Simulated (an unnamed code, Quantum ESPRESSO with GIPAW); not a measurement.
## CaF2 (Fluorite): NMR parameters from first principles

Wanted: NMR shieldings for each site of CaF2 (Fluorite).

Main program and level: Quantum ESPRESSO with GIPAW 8.0dev (patched build); DFT, PBE, plane-wave PAW (pslibrary 1.0.0 recipes), scalar-relativistic, GIPAW; a patched development version of the program.

## Step 1: Starting point

It takes space group Fm-3m (No. 225, cubic). Conventional cell: a = 5.462 Å, b = 5.462 Å, c = 5.462 Å, α = 90.00°, β = 90.00°, γ = 90.00°. Nearest to Ca lie 8 F at 2.37 Å. Nearest to F lie 4 Ca at 2.37 Å. Farther neighbours and most contacts between anions are not listed.

Coordinates:

```cif
data_structure
_symmetry_space_group_name_H-M 'Fm-3m'
_symmetry_Int_Tables_number 225
_cell_length_a 5.4620
_cell_length_b 5.4620
_cell_length_c 5.4620
_cell_angle_alpha 90.000
_cell_angle_beta 90.000
_cell_angle_gamma 90.000
_cell_volume 162.95
loop_
_atom_site_label
_atom_site_type_symbol
_atom_site_symmetry_multiplicity
_atom_site_Wyckoff_symbol
_atom_site_fract_x
_atom_site_fract_y
_atom_site_fract_z
_atom_site_occupancy
Ca1 Ca 4 a 0.00000 0.00000 0.00000 1
F1 F 8 c 0.25000 0.25000 0.75000 1
```

The cell is an entry of the Crystallography Open Database.

A relaxation of the atoms beforehand (Quantum ESPRESSO with GIPAW) moved none by more than 0.003 Å.

## Step 2: The SCF step

GIPAW is a response on top of the ground state, so the wavefunctions come first. Their errors pass straight into the induced current, hence the tight threshold. No empty states are asked for: the response is solved without them. The mesh has a spacing of 0.40 Å⁻¹ at most. The PAW files were made with ld1.x from the pslibrary 1.0.0 recipes, with GIPAW reconstruction switched on (the recipe of F slightly mended, as the packaged one fails to give a sound file).

File scf.in:

```
&control
  calculation = 'scf'
  prefix = 'x'
  outdir = './tmp/'
  pseudo_dir = './'
/
&system
  ibrav = 0
  nat = 3
  ntyp = 2
  ecutwfc = 55
  ecutrho = 330
  nbnd = 12
/
&electrons
  conv_thr = 1.0d-10
  mixing_beta = 0.7
  electron_maxstep = 100
/
ATOMIC_SPECIES
  Ca 40.078 Ca.pbe-spn-kjpaw_psl.1.0.0-gipaw.UPF
  F 18.998 F.pbe-n-kjpaw_psl.1.0.0-gipaw.UPF
CELL_PARAMETERS angstrom
  0.00000000 2.73100000 2.73100000
  2.73100000 0.00000000 2.73100000
  2.73100000 2.73100000 0.00000000
ATOMIC_POSITIONS crystal
  Ca 0.00000000 0.00000000 0.00000000
  F 0.75000000 0.75000000 0.75000000
  F 0.25000000 0.25000000 0.25000000
K_POINTS automatic
  5 5 5 0 0 0
```

Command:

```bash
> mpirun -np 4 pw.x -nk 4 -in scf.in > scf.out
```

Log:

```text
using ibrav=0 with symmetry is DISCOURAGED, use correct ibrav instead

     bravais-lattice index     =            0
     lattice parameter (alat)  =       7.2985  a.u.
     unit-cell volume          =     274.9107 (a.u.)^3
     number of atoms/cell      =            3
     number of atomic types    =            2
     number of electrons       =        24.00
     number of Kohn-Sham states=           12
     kinetic-energy cutoff     =      55.0000  Ry
     charge density cutoff     =     330.0000  Ry
     scf convergence threshold =      1.0E-10
     mixing beta               =       0.7000
     number of iterations used =            8  plain     mixing
     Exchange-correlation= SLA-PW-PBX-PBC
                           (   1   4   3   4   0   0   0)
[...]
Ca               10.00    40.07800     Ca( 1.00)
     F                 7.00    18.99800     F ( 1.00)

     48 Sym. Ops., with inversion, found
[...]
number of k points=    10
[...]
Dense  grid:    27725 G-vectors     FFT dimensions: (  45,  45,  45)

     Smooth grid:    15089 G-vectors     FFT dimensions: (  36,  36,  36)

     Check: negative core charge=   -0.000003

     Initial potential from superposition of free atoms

     starting charge      23.9951, renormalised to      24.0000
     Starting wfcs are   16 randomized atomic wfcs

     Self-consistent Calculation

     iteration #  1     ecut=    55.00 Ry     beta= 0.70
     Davidson diagonalization with overlap
     ethr =  1.00E-02,  avg # of iterations =  1.5

     total energy              =    -252.53638656 Ry
     estimated scf accuracy    <       0.42949385 Ry

     iteration #  2     ecut=    55.00 Ry     beta= 0.70
     Davidson diagonalization with overlap
     ethr =  1.79E-03,  avg # of iterations =  5.4

     total energy              =    -252.70761691 Ry
     estimated scf accuracy    <       0.47648417 Ry

     iteration #  3     ecut=    55.00 Ry     beta= 0.70
     Davidson diagonalization with overlap
     ethr =  1.79E-03,  avg # of iterations =  2.2

     total energy              =    -252.76841355 Ry
     estimated scf accuracy    <       0.02286571 Ry

[...]
total energy              =    -252.79947398 Ry
[...]
iteration # 14     ecut=    55.00 Ry     beta= 0.70
     Davidson diagonalization with overlap
     ethr =  2.21E-11,  avg # of iterations =  2.0

     total energy              =    -252.79947398 Ry
     estimated scf accuracy    <          8.8E-10 Ry

     iteration # 15     ecut=    55.00 Ry     beta= 0.70
     Davidson diagonalization with overlap
     ethr =  3.67E-12,  avg # of iterations =  4.0

     End of self-consistent calculation
     [one-electron energies left out]

!    total energy              =    -252.79947398 Ry
     total all-electron energy =     -1760.895930 Ry
     estimated scf accuracy    <          1.7E-11 Ry

     The total energy is the sum of the following terms:
     one-electron contribution =     -65.10343288 Ry
     hartree contribution      =      46.27284342 Ry
     xc contribution           =     -31.57423336 Ry
     ewald contribution        =    -120.05197736 Ry
     one-center paw contrib.   =     -82.34267380 Ry

     convergence has been achieved in  15 iterations
[...]
JOB DONE.
```

Elapsed: 12 s, on 4 MPI ranks of Arm Neoverse N1, shared host; peak memory 0.4 GiB.

It converged in 15 cycles to an estimated accuracy of 2e-11 Ry, on 10 irreducible k-points.

## Step 3: Shieldings

A uniform field breaks periodicity, so gipaw.x applies it as a wave of small q and takes the limit. It solves for the first-order states, builds the induced current and gets the field at each nucleus by Biot–Savart; the PAW spheres add what the smooth waves miss near the nuclei. pawproj makes the reconstruction use the PAW data sets' own projectors.

File nmr.in:

```
&inputgipaw
  job = 'nmr'
  prefix = 'x'
  tmp_dir = './tmp/'
  restart_mode = 'from_scratch'
  verbosity = 'low'
  q_gipaw = 0.01
  spline_ps = .true.
  conv_threshold = 1.0d-11
  use_nmr_macroscopic_shape = .false.
  pawproj(1) = .true.
  pawproj(2) = .true.
/
```

Command:

```bash
> mpirun -np 4 gipaw.x -in nmr.in > nmr.out
```

Log:

```text
[banner, memory and clock lines left out]
[a note of our patched build left out]

     Parallelizing q-star over 1 images

     IMPORTANT: XC functional enforced from input :
     Exchange-correlation= PBE
                           (   1   4   3   4   0   0   0)
     Any further DFT definition will be discarded
     Please, verify this is what you really want

     Check: negative core charge=   -0.000003
[...]
projs nearly linearly dependent: l=0  n1,n2= 1, 2  s=  0.99170024
[...]
alpha_pv=     71.9602 eV

     spline_ps is .false., expect some extrapolation errors

     q-space interpolation up to    66.00 Rydberg

     GIPAW job: nmr
     NMR macroscopic correction: no
[...]
Computing the magnetic susceptibility     isolve=0    ethr=  0.1000E-10
     Starting from scratch
     k-point #    1 of    10      pool #  1    cpu time:       1.1
[...]
End of magnetic susceptibility calculation

     f-sum rule (1st term):
           -21.8039          0.0000          0.0000
             0.0000        -21.8039          0.0000
             0.0000          0.0000        -21.8039

     f-sum rule (2nd term):
            -1.0132         -0.0000         -0.0000
            -0.0000         -1.0132         -0.0000
            -0.0000         -0.0000         -1.0132

     f-sum rule (should be   -22.8126):
           -22.8171          0.0000          0.0000
             0.0000        -22.8171          0.0000
             0.0000          0.0000        -22.8171

[... susceptibilities left out ...]
     Contributions to the NMR chemical shifts: -------------------------------

     Macroscopic shape contribution in ppm:                    0.00
             0.0000          0.0000          0.0000
             0.0000          0.0000          0.0000
             0.0000          0.0000          0.0000

     Core contribution in ppm:

     Atom  1  Ca  pos: (  0.000000  0.000000  0.000000)  core sigma:        1265.05
     Atom  2  F   pos: (  1.060660  1.060660  1.060660)  core sigma:         306.42
     Atom  3  F   pos: (  0.353553  0.353553  0.353553)  core sigma:         306.42

     Bare contribution in ppm:

     Atom  1  Ca  pos: (  0.000000  0.000000  0.000000)  bare sigma:         108.29
[...]
Atom  2  F   pos: (  1.060660  1.060660  1.060660)  bare sigma:          74.27
[...]
Atom  3  F   pos: (  0.353553  0.353553  0.353553)  bare sigma:          74.27
[...]
Diamagnetic contribution in ppm:

     Atom  1  Ca  pos: (  0.000000  0.000000  0.000000)  dia sigma:          -4.21
[...]
Atom  2  F   pos: (  1.060660  1.060660  1.060660)  dia sigma:          43.21
[...]
Atom  3  F   pos: (  0.353553  0.353553  0.353553)  dia sigma:          43.21
[...]
Paramagnetic contribution in ppm:

     Atom  1  Ca  pos: (  0.000000  0.000000  0.000000)  para sigma:        -494.17
[...]
Atom  2  F   pos: (  1.060660  1.060660  1.060660)  para sigma:          98.85
[...]
Atom  3  F   pos: (  0.353553  0.353553  0.353553)  para sigma:          98.85
[...]
Paramagnetic US occ-occ contribution in ppm:

     Atom  1  Ca  pos: (  0.000000  0.000000  0.000000)  para_oo sigma:          -2.82
[...]
Atom  2  F   pos: (  1.060660  1.060660  1.060660)  para_oo sigma:           0.90
[...]
Atom  3  F   pos: (  0.353553  0.353553  0.353553)  para_oo sigma:           0.90
[...]
Paramagnetic US L_R Q_R contribution in ppm:

     Atom  1  Ca  pos: (  0.000000  0.000000  0.000000)  para_lq sigma:         264.93
[...]
Atom  2  F   pos: (  1.060660  1.060660  1.060660)  para_lq sigma:        -311.40
[...]
Atom  3  F   pos: (  0.353553  0.353553  0.353553)  para_lq sigma:        -311.40
[...]
Total NMR chemical shifts in ppm: ---------------------------------------
     (adopting the Simpson convention for anisotropy and asymmetry)-----------

     Atom  1  Ca  pos: (  0.000000  0.000000  0.000000)  Total sigma:        1137.08
          1137.0772          0.0000          0.0000
             0.0000       1137.0772          0.0000
             0.0000          0.0000       1137.0772

     Ca      1    anisotropy:      0.00    eta:    0.0000
[...]
Atom  2  F   pos: (  1.060660  1.060660  1.060660)  Total sigma:         212.25
           212.2510          0.0000         -0.0000
             0.0000        212.2510         -0.0000
            -0.0000         -0.0000        212.2510

     F       2    anisotropy:      0.00    eta:    0.0000
[...]
Atom  3  F   pos: (  0.353553  0.353553  0.353553)  Total sigma:         212.25
[... its tensor is left out ...]
```

It took 54 s on 4 MPI ranks; peak memory 0.27 GiB.

The f-sum rule is met to 0.0045 of 22.8 (0.02 %). Converged shieldings require that this miss be small, but a small miss does not prove them.

From the symmetric part of each tensor, with principal values σ11 ≤ σ22 ≤ σ33: σ_iso is their mean, the span is σ33 − σ11 and the skew 3(σ_iso − σ22)/span. (gipaw.x prints an anisotropy in another convention.)

| site | atom no. | atoms in cell | σ_iso (ppm) | span (ppm) | skew |
| --- | --- | --- | --- | --- | --- |
| Ca | 1 | 1 | 1137 | 0 | - |
| F | 2 | 2 | 212.3 | 0.0 | - |

The macroscopic shape term is switched off. For a spherical sample the valence susceptibility of this run would add about 8 ppm to every site, a rough estimate, since the susceptibility converges slowly and lacks part of the PAW terms. Differences within the crystal don't depend on it, but shieldings of different compounds can't be compared to better than a few ppm without it.

Ca and F sit on cubic site symmetry, where the tensor must be isotropic.

How the isotropic values are made up (ppm). The core part is that of the free atom's core; bare is the current of the smooth valence states; the last two are what the PAW spheres add to the diamagnetic and the paramagnetic current:

| site | core | bare | reconstruction, dia | reconstruction, para |
| --- | --- | --- | --- | --- |
| Ca | 1265.0 | 108.3 | -4.2 | -232.1 |
| F | 306.4 | 74.3 | 43.2 | -211.6 |

The quadrupolar nuclei (43Ca) sit on sites where the field gradient vanishes by symmetry, so they have no quadrupolar coupling.

## Step 4: NMR parameters by site

Covalently bonded atoms count as neighbours within 1.18 times the sum of their radii. Otherwise a cation's neighbours lie within 1.2 times its shortest bond (1.3 for large cations, each anion's radius taken off where they differ), and an anion's are the cations that count it.

| site | atom no. | atoms in cell | surroundings | bonds (Å) | σ_iso (ppm) |
| --- | --- | --- | --- | --- | --- |
| Ca | 1 | 1 | CaF8 | 2.365 | 1137 |
| F | 2 | 2 | bound to Ca4 | 2.365 | 212.3 |

## Step 5: What the settings change

Each row names what was changed: another mesh tests the sampling of the zone; another functional shows how far the paramagnetic term hangs on the exchange-correlation form; another cutoff tests the basis.

Changes of σ_iso (ppm) against the run above (PBE, cutoffs 55 and 330 Ry, mesh 5×5×5, 4.4 min). Times are CPU times of pw.x and gipaw.x together, on 4 MPI ranks of Arm Neoverse N1, shared host; on a shared host they are rough. A run is marked as doubtful where the f-sum miss passes 0.015 electrons, or that much for each three atoms in larger cells (with Tl, Pb, Hg, Bi or Sn a third of that, or a mesh spacing over 0.26 Å⁻¹), or where the susceptibility is unphysically large.

| run | CPU time | f-sum miss | Ca | F |
| --- | --- | --- | --- | --- |
| mesh 7×7×7 | 8.2 min | 0.0044 | +0.0 | +0.1 |
| LDA | 4.1 min | 0.0043 | -27.0 | -23.1 |
| cutoffs 40 and 320 Ry (marked) | 3 min | 0.030 | -12.2 | +0.6 |
| mesh 3×3×3 (coarse on purpose) | 2 min | 0.013 | -1.1 | -8.0 |
| Wu-Cohen | 4.3 min | 0.0043 | -9.3 | -6.6 |

The largest move is -27.0 ppm, on Ca, from LDA.

## Step 6: Results

- 19F shielding without shape term: 212.3 ppm
- 43Ca shielding without shape term: 1137 ppm

**Reading.** 19F has one site (bound to Ca4), with isotropic shielding 212.3 ppm (shape term left out). A shift needs a reference, δ = σ_ref − σ, fixed on measured compounds; for 19F of this kind at this level too few were at hand, or they scattered too widely about a line, so none is given. Going to mesh 7×7×7 changes no isotropic shielding by more than 0.063 ppm, so the main run is converged in that respect. A higher cutoff was not carried through on these files. The cheaper run with mesh 3×3×3 takes about 45 % of the time and is off by 8.0 ppm on F. The largest change with the functional is 27.0 ppm in absolute shielding; part of that drops out once each functional has its own reference line. Semilocal functionals place the empty 3d states of Ca too low, which is known to deshield neighbouring F too much. This build of gipaw.x prints that it is not audited and that its numbers are no references by themselves. It also reports spline_ps as false although the input sets it; why was not traced.

[Banner, clock, file and message-heading lines were taken out of the pw.x and gipaw.x logs.]

[Logs are printed without paths, hosts, clocks, repeated set-up lines and the standing remarks that a program may print on its own settings, such as how far it seeks lower states.]

[Hosts, paths, dates, database ids (printed as entryN), source tags and the programs' standing remarks are cut or masked in the printed files.]

[Where no reference line passes its bar on scatter, no shift is given, so a measured shift of this compound may stand uncompared.]
